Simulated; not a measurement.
# Collinear magnetic orders of CoPd3, part 2 of 2

Wanted: the moments of CoPd3 and the energy of each order that was tried.

Plane-wave spin-polarised DFT; first run at PBEsol; each input names its own settings.

So far, largest site moment (μB): step 2 (run 1 (ferro ++)) 2.18; step 3 (start 2: antiferro +−) 2.18.

In doubt: couplings from runs with rigid moments are approximate, which bears on exchange couplings and what follows from them.

### 4. Run 3 (antiferro q=(0,0,1/2) +−+−) (continued)

Level of this step: PBEsol; plane-wave spin-polarised DFT, collinear, default PAW files, self-consistent single point.

Site moment by atom:

```
atom  site moment (μB)
 Co1              2.20
 Co2             -2.20
 Co3              2.20
 Co4             -2.20
 Pd5              0.11
 Pd6             -0.11
 Pd7              0.11
 Pd8             -0.11
 Pd9              0.11
Pd10             -0.11
Pd11              0.11
Pd12             -0.11
Pd13              0.11
Pd14             -0.11
Pd15              0.11
Pd16             -0.11
```

The run ends antiferromagnetic, with moments up to 2.20 μB, 25.0 meV an atom above the first run in free energy.

### 5. Run 4 (antiferro q=(0,1/2,0) +−+−)

A self-consistent run from these starting moments shows which magnetic state they lead to.

This order needs a doubled cell of 16 atoms.

This run holds the same structure in another cell (b 5.493 → 10.986 Å, c 8.930 → 4.465 Å).

File input.yaml:

```yaml
crystal:
  lattice:
    - [5.4929139719, 0.0, 0.0]
    - [-5.492913972, 9.514006081, 0.0]
    - [0.0, 0.0, 4.465216]
  atoms:
    - { symbol: Co, position: [0.66666667, 0.166666665, 0.25], spin: 2.0 }
    - { symbol: Co, position: [0.66666667, 0.666666665, 0.25], spin: -2.0 }
    - { symbol: Co, position: [0.33333333, 0.333333335, 0.75], spin: 2.0 }
    - { symbol: Co, position: [0.33333333, 0.833333335, 0.75], spin: -2.0 }
    - { symbol: Pd, position: [0.339552, 0.084888, 0.75] }
    - { symbol: Pd, position: [0.339552, 0.584888, 0.75] }
    - { symbol: Pd, position: [0.830224, 0.084888, 0.75] }
    - { symbol: Pd, position: [0.830224, 0.584888, 0.75] }
    - { symbol: Pd, position: [0.830224, 0.330224, 0.75] }
    - { symbol: Pd, position: [0.830224, 0.830224, 0.75] }
    - { symbol: Pd, position: [0.660448, 0.415112, 0.25] }
    - { symbol: Pd, position: [0.660448, 0.915112, 0.25] }
    - { symbol: Pd, position: [0.169776, 0.415112, 0.25] }
    - { symbol: Pd, position: [0.169776, 0.915112, 0.25] }
    - { symbol: Pd, position: [0.169776, 0.169776, 0.25] }
    - { symbol: Pd, position: [0.169776, 0.669776, 0.25] }
magnetization:
  spin_polarized: true
kpoints:
  mp_grid: { grid: [10, 5, 10] }
hamiltonian:
  xc: pbesol
scf:
  occupations: { method: fermi_dirac, width: 0.05 }
  lower_state_search: "off"
checkpoint:
  write: ground.run
  compress: false
  write_wavefunctions: false
  write_every: 100000
```

Started as:

```
$ dft run input.yaml --threads 4 --pin off --max-ram 8192MiB --backend cpu --events-out ev --progress --plain --runs-dir out
```

Numbers of over 12 decimals in the logs are rounded to 6 here.

The log of the run:

```text
[...]
Crystal: 16 atoms, lattice volume = 233.350 Å³
Basis set: ecut = 420 eV, 4583 PW (Γ)
Bands: 176, of which v1, the nominal top of the filled ones, is band 142 counted from 1 (141 counted from 0)
Symmetry: 8 space group operations
[...]
k-points: 108 of 500
[...]
Starting moments: Σ|m| = 8 μB on 4 of 16 sites
[...]
Free energy (F): -103250.058876 eV
[...]
Internal energy: -103249.831118 eV  (E = F + TS)
E sigma→0 (E₀):  -103249.944997 eV
Entropy (-TS):   -0.227758 eV (-14.235 meV/atom)
Fermi energy:    18.310052 eV
[...]
[key lines of the parts left out:]
SCF converged after 25 iterations
Magnetization: 0.0001 μB (142.0000 up, 142.0000 down)
```

It took 5.7 min on 4 threads of Arm Neoverse V1, shared host; peak memory 5 GiB.

The run ends antiferromagnetic, with moments up to 2.21 μB, 21.4 meV an atom above the first run in free energy.

### 6. The states side by side

Lowest of the starts tried; no proof of the ground state. Ranking, by row:

```
               typed order        final state  order kept  energy over the lowest (meV an atom)  energy (meV a magnetic atom)  largest moment (μB)  net moment (μB a cell)  atoms
                  ferro ++      ferromagnetic         yes                                     0                             0                2.184                    6.36      8
antiferro q=(0,1/2,0) +-+-  antiferromagnetic         yes                                 21.38                         85.53                2.206                       0     16
antiferro q=(0,0,1/2) +-+-  antiferromagnetic         yes                                 25.01                           100                2.198                       0     16
              antiferro +-  antiferromagnetic         yes                                 32.19                         128.8                2.177                       0      8
```

### 7. Against a Heisenberg model

Couplings from a run on the lowest state (rigid moments), the nearest shells, then any above a tenth of the largest J:

```
 pair  distance (Å)  mean J (meV)  range within the shell (meV)
Co–Co          3.88          4.40                             0
Co–Co          4.47          2.07                             0
Co–Co          5.49         0.930                             0
Co–Co          6.72         0.749                             0
Co–Co          7.08         0.104                             0
Co–Co          7.41        -0.641                             0
Co–Co          8.68       -0.0213                             0
Co–Co          8.93        -0.369                             0
Co–Co         10.99          1.23                             0
```

With E = −Σ J e·e over ordered pairs, summed pair by pair out to 11.65 Å, the orders cost (meV a magnetic atom):

```
               typed order  self-consistent  from the couplings
                  ferro ++              0.0                 0.0
antiferro q=(0,1/2,0) +-+-             85.5                36.1
antiferro q=(0,0,1/2) +-+-            100.0                37.8
              antiferro +-            128.8                54.4
```

### 8. Outcome

```yaml
lowest_state_found: ferromagnetic (typed ferro ++)
largest_site_moment_in_that_state: 2.18 μB
net_moment_a_cell_in_that_state: 6.36 μB
next_state: antiferromagnetic, 85.5 meV a magnetic atom higher
```

What this shows: Of the runs that finished, the ferromagnetic state from the start «ferro ++» lies lowest, with moments up to 2.18 μB, 86 meV a magnetic atom below the next, an antiferromagnetic state. The moments on Co change by no more than 2 % between the orders, so they keep their size. The couplings rank the orders as the self-consistent runs do; the largest miss is 74.4 meV, on an order at 129 meV.

Caveats: Only free energies at a smearing of 0.05 eV are compared; with states at the Fermi level the differences shift at zero width. Only 4 distinct end states were reached, which is no proof of the ground state: further patterns and wavevectors are not in the ranking. The cell is a computed entry of a database, at its computed volume; whether it is the phase that this substance takes at low temperature was not checked, so the results belong to this structure alone. The self-consistent state leaves out spin–orbit coupling, though moments sit on 4d or 5d atoms. The program's own search for lower states was off in the run that this rests on.

[Logs and program files are shortened in this print: banners, set-up blocks, solver, clock and traceback lines can be left out without a mark of their own.]

[Logs are printed without paths, hosts, clocks, repeated set-up lines and the standing remarks that a program may print on its own settings, such as how far it seeks lower states.]

[Hosts, paths, dates, database ids (printed as entryN), source tags and the programs' standing remarks are cut or masked in the printed files.]

[Where a cell is said to come from a database of computed structures, the database is the Materials Project.]
